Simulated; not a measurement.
**Cost against accuracy in the optics of HfO2 (model structure)**

How far do the settings move the optical read-outs of HfO2 (model structure)? The structure is a model built here, which may or may not match a known phase.

Program: an electronic-structure code. Level of theory: DFT, PBE, plane-wave PAW, default files, scalar-relativistic, independent-particle optical response without local fields. Results are calculated unless marked as measured.

## (1) Set-up

The cell holds 3 atoms: 1 Hf and 2 O. Cell: a = 3.133 Å, b = 3.133 Å, c = 27.849 Å, α = 90.0°, β = 90.0°, γ = 60.0°. All Ti replaced by Hf in a single layer of TiO2. Vacuum lies along c. The height across the vacuum is the one that the program set for its solve, not the one typed.

Structure file:

```cif
data_structure
_symmetry_space_group_name_H-M 'P 1'
_symmetry_Int_Tables_number 1
_cell_length_a 3.1331
_cell_length_b 3.1331
_cell_length_c 27.8495
_cell_angle_alpha 90.000
_cell_angle_beta 90.000
_cell_angle_gamma 60.000
_cell_volume 236.76
loop_
_atom_site_label
_atom_site_type_symbol
_atom_site_fract_x
_atom_site_fract_y
_atom_site_fract_z
_atom_site_occupancy
Hf1 Hf 0.33333 0.33333 0.32200 1
O2 O 0.00000 0.00000 0.35836 1
O3 O 0.66667 0.66667 0.28565 1
```

## (2) Relaxation

The structure was built or cut out here, so it is relaxed before any spectrum is computed.

This step: DFT, PBE, plane-wave PAW, default files, scalar-relativistic, relaxation.

The input, input.yaml:

```yaml
crystal:
  lattice:
    - [3.13311426, 0.0, 0.0]
    - [1.56655713, 2.71335655, 0.0]
    - [0.0, 0.0, 17.93527014]
  atoms:
    - { symbol: Hf, position: [0.33333333, 0.33333333, 0.5] }
    - { symbol: O, position: [0.0, 0.0, 0.55644585] }
    - { symbol: O, position: [0.66666667, 0.66666667, 0.44355415] }
  periodic: [true, true, false]
kpoints:
  mp_grid: { grid: [10, 10, 1] }
scf:
  occupations: { method: fermi_dirac, width: 0.05 }
hamiltonian:
  xc: pbe
  pseudopotentials: { kind: paw }
output:
  forces: true
  stress: true
relax:
  f_tol: 0.02
  max_steps: 50
  cell: {}
```

Command:

```sh
$ dft run input.yaml --threads 4 --pin off --max-ram 8192MiB --backend cpu --events-out ev --progress --plain --runs-dir out
```

Numbers of over 12 decimals in the logs are rounded to 6 here.

Log:

```text
[...]
F+E_penalty+E_count = -16860.99549119 eV   max|allowed force component| = 1.025e-3 eV/Å   (the final SCF, on the basis selected at the relaxed cell)
  cell:  # Å, volume = 254.9846 Å³
    - [3.251495, 0, 0]
    - [1.625747, 2.815877, 0]
    - [0, 0, 27.849486]
  atoms:
    - { symbol: Hf, position: [0.333333, 0.333333, 0.322004] }
    - { symbol: O, position: [0, 0, 0.356837] }
    - { symbol: O, position: [0.666667, 0.666667, 0.287170] }
[key lines of the parts left out:]
SCF converged after 6 iterations
Free energy (F): -16860.995491 eV
Fermi energy:    -5.404833 eV
P = ½ c Tr σ = 0.0349 N/m
```

The job ended after 7.7 s (4 threads of Intel Xeon Platinum 8375C at 2.90GHz (Ice Lake), shared host; peak memory 0.64 GiB; 28 s of CPU time).

With the open boundary the program solves in a cell lengthened to 27.8 Å along the normal; volumes below are of that cell.

Step by step:

```tsv
step	energy less that of the first step (eV)	largest force component (eV/Å)	volume (Å³)
1	0.0000	0.2658	236.76
2	-0.1216	0.3896	259.14
3	-0.1459	0.0118	254.38
4	-0.1461	0.0017	254.07
5*	-0.1656	0.0018	254.07
6	-0.1654	0.0014	254.98
7*	-0.1661	0.0010	254.98
```

Relaxation steps marked * repeat the geometry before them on a plane-wave basis chosen anew for their cell, so energy and pressure can jump there.

Forces are held to the 12 operations that the run works with; a distortion that breaks them can't arise in this run.

```tsv
cell as run	before	after	change
a (Å)	3.133	3.251	+3.8 %
b (Å)	3.133	3.251	+3.8 %
```

The atoms that moved most (Å, along periodic axes as changes of fractional coordinates times the final cell, across vacuum about the mean position):

```tsv
atom	dx	dy	dz	length
O2	0.000	0.000	-0.042	0.042
O3	0.000	0.000	0.042	0.042
```

The relaxed structure:

```xyz
3
Lattice="3.2515 0.0000 0.0000 1.6257 2.8159 0.0000 0.0000 0.0000 27.8495" Properties=species:S:1:pos:R:3
Hf    1.6257    0.9386    8.9676
O     0.0000    0.0000    9.9377
O     3.2515    1.8773    7.9975
```

The relaxation ends with a largest force component of 0.0010 eV/Å.

## (3) Spectrum

With the density converged, the vertical transitions are summed over the zone.

This step: DFT, PBE, plane-wave PAW, default files, scalar-relativistic, independent-particle optical response without local fields.

The input, input.yaml:

```yaml
crystal:
  lattice:
    - [3.2514946141, 0.0, 0.0]
    - [1.6257473071, 2.8158769361, 0.0]
    - [0.0, 0.0, 16.94]
  atoms:
    - { symbol: Hf, position: [0.3333333333, 0.3333333333, 0.5] }
    - { symbol: O, position: [0.0, 0.0, 0.5572660221] }
    - { symbol: O, position: [0.6666666667, 0.6666666667, 0.4427339779] }
kpoints:
  mp_grid: { grid: [9, 9, 1] }
scf:
  occupations: { method: fixed }
hamiltonian:
  xc: pbe
  pseudopotentials: { kind: paw }
output:
  optics:
    e_range: [0, 15]
    de: 0.05
    sigma: 0.1
    nscf_kmesh: { grid: [18, 18, 1] }
    bands: { spectra_wanted_up_to: 15 }
```

Log:

```text
[...]
Crystal: 3 atoms, lattice volume = 155.099 Å³
Basis set: ecut = 420 eV, 3093 PW (Γ)
Bands: 23, of which v1, the nominal top of the filled ones, is band 19 counted from 1 (18 counted from 0)
[...]
k-points: 12 of 81
[...]
SCF 1 converged in 9 iterations: F = -16860.995486 eV  dr2 = 3.60e-12
[...]
SCF converged after 9 iterations
Free energy (F): -16860.995486 eV
[...]
Fermi energy:    -3.035497 eV
[...]
(head of the table of spectra)
# eps_inf(xx yy zz) = 2.076938 2.076938 1.669628
# eps_inf_bands = all
# eps_inf_summed_bands(xx yy zz) = 2.027465 2.027465 1.607165
# eps_inf_completed(xx yy zz) = 2.076938 2.076938 1.669628
# k_sum = mesh_cells
# eps2_relative_error = 0.0008
# eps_inf_relative_error = 0.0043
# f_sum_n_eff(xx yy zz) = 15.906914 15.906914 14.763632 of n_electrons = 38.000000
# f_sum_n_eff_momentum_only(xx yy zz) = 14.479450 14.479450 13.671450
# n_bands = 45
# n_bands_set_by = photon_energy
# valid_up_to_ev = 18.950589
# evaluated_top_ev = 86.050000
# all_electron_strengths = true
# band_completion = completed
# lanczos_steps = 10
# wanted_up_to_ev = 15.000000
# change_inside_cells = 0.0013 (estimated)
```

The job ended after 12 s (4 threads; peak memory 1 GiB).

This step gave:

* static polarisability along x: 1.452 Å
* onset (0.5 % absorbance, or the direct gap if higher): 5.050 eV
* strongest absorbance peak: 9.514 eV
* peak absorbance: 16.64 %
* least direct gap on the mesh: 5.050 eV
* bands summed: 45
* spectra valid up to: 18.95 eV
* program's estimate of the k-sum error in Im epsilon: 0.08 %
* electrons in the f-sum: 15.91

The absorbance of the free sheet, E ∥ x or y has structure finer than the step of the table below, so its rows give means over 0.5 eV, whole bins alone (the curve runs from 0 to 15 eV). Peaks (eV: height): 5.90: 15.7, 8.05: 13.9, 8.95: 11.9, 9.50: 16.6, 10.50: 15.2, 10.90: 14.8, 12.80: 8.78.

The absorbance of the free sheet, E ∥ x or y by photon energy; means over each step:

```tsv
photon energy (eV)	absorbance of the free sheet, E ∥ x or y (%)
4.5	0
5.0	0.714
5.5	8.34
6.0	13.4
6.5	8.69
7.0	4.41
7.5	5.14
8.0	11.6
8.5	8.26
9.0	11.0
9.5	12.1
10.0	9.26
10.5	12.7
11.0	13.4
11.5	9.38
12.0	7.84
12.5	6.01
13.0	5.53
13.5	3.45
14.0	3.40
14.5	3.36
```

## (4) Sum at the mesh points, 16×16×1

Without k·p interpolation the sum runs over the mesh points alone, as most programs do it; it is cheaper and noisier.

Changes to input.yaml since step 3:

```diff
@@ -21,3 +21,4 @@
     sigma: 0.1
-    nscf_kmesh: { grid: [18, 18, 1] }
+    nscf_kmesh: { grid: [16, 16, 1] }
+    kdotp_interpolation: "off"
     bands: { spectra_wanted_up_to: 15 }
```

Log:

```text
[...]
Crystal: 3 atoms, lattice volume = 155.099 Å³
Basis set: ecut = 420 eV, 3093 PW (Γ)
Bands: 23, of which v1, the nominal top of the filled ones, is band 19 counted from 1 (18 counted from 0)
[...]
k-points: 12 of 81
[...]
SCF 1 converged in 9 iterations: F = -16860.995486 eV  dr2 = 3.60e-12
[...]
SCF converged after 9 iterations
Free energy (F): -16860.995486 eV
[...]
Fermi energy:    -3.035497 eV
[...]
(head of the table of spectra)
# eps_inf(xx yy zz) = 2.076713 2.076713 1.669369
# eps_inf_bands = all
# eps_inf_summed_bands(xx yy zz) = 2.027328 2.027328 1.607093
# eps_inf_completed(xx yy zz) = 2.076713 2.076713 1.669369
# k_sum = mesh_points (output.optics.kdotp_interpolation: off)
# eps_inf_relative_error = 0.0024
# f_sum_n_eff(xx yy zz) = 15.909319 15.909319 14.772431 of n_electrons = 38.000000
# f_sum_n_eff_momentum_only(xx yy zz) = 14.479998 14.479998 13.677717
# n_bands = 45
# n_bands_set_by = photon_energy
# valid_up_to_ev = 19.139228
# evaluated_top_ev = 85.650000
# all_electron_strengths = true
# band_completion = completed
# lanczos_steps = 10
# wanted_up_to_ev = 15.000000
```

It took 6.1 s on 4 threads; peak memory 0.65 GiB; 21 s of CPU time.

Read-outs, printed or worked out from the files:

```
static polarisability along x : 1.451 Å
spectra valid up to           : 19.14 eV
```

The sum runs over mesh points 0.14 Å⁻¹ apart with no interpolation, so peaks are partly noise of the mesh and static values carry its error.

The absorbance of the free sheet has structure finer than the step of the table below, so its rows give means over 0.5 eV, whole bins alone (the curve runs from 0 to 15 eV). Peaks (eV: height): base run 5.90: 15.7, 8.05: 13.9, 8.95: 11.9, 9.50: 16.6, 10.50: 15.2, 10.90: 14.8, 12.80: 8.78; sum at the mesh points, 16×16×1 5.90: 15.9, 6.45: 12.8, 8.05: 14.7, 9.00: 13.2, 9.50: 15.9, 10.55: 15.2, 10.85: 14.7.

The runs together. Absorbance of the free sheet against photon energy; means over each step:

```tsv
photon energy (eV)	base run (%)	sum at the mesh points, 16×16×1 (%)
4.5	0	0
5.0	0.714	0.713
5.5	8.34	8.25
6.0	13.4	13.4
6.5	8.69	8.82
7.0	4.41	4.22
7.5	5.14	5.17
8.0	11.6	11.7
8.5	8.26	8.16
9.0	11.0	11.1
9.5	12.1	12.0
10.0	9.26	9.47
10.5	12.7	12.6
11.0	13.4	13.4
11.5	9.38	9.22
12.0	7.84	7.87
12.5	6.01	6.09
13.0	5.53	5.45
13.5	3.45	3.46
14.0	3.40	3.35
14.5	3.36	3.41
```

The static polarisability stays at 1.45 Å and the least direct gap stays at 5.05 eV, in 49 % of the base run's time.

## (5) What came out

| Property | Result |
| --- | --- |
| static polarisability along x | 1.45 Å |
| onset (0.5 % absorbance, or the direct gap if higher) | 5.05 eV |
| strongest absorbance peak | 9.51 eV |
| peak absorbance | 16.6 % |

In words: The static polarisability changes by under 1 % in “sum at the mesh points, 16×16×1”. In the base run the highest peak of the absorbance is 16.6 % of normally incident light, at 9.51 eV (E ∥ x, up to 15 eV). Excitons and phonon-assisted transitions are missing, and so are local fields; PBE gaps are as a rule too small, which pulls the onset down and the polarisability up. In the base run ε includes the program's bounded estimate of what the bands above those summed add. Spin-orbit coupling is left out although heavy atoms are present. In the base run the cell is 16.9 Å high, and the in-plane polarisability is (ε − 1) times that height over 4π; a run in another cell uses its own height.

[Logs are printed without paths, hosts, clocks, repeated set-up lines and the standing remarks that a program may print on its own settings, such as how far it seeks lower states.]

[Hosts, paths, dates, database ids (printed as entryN), source tags and the programs' standing remarks are cut or masked in the printed files.]
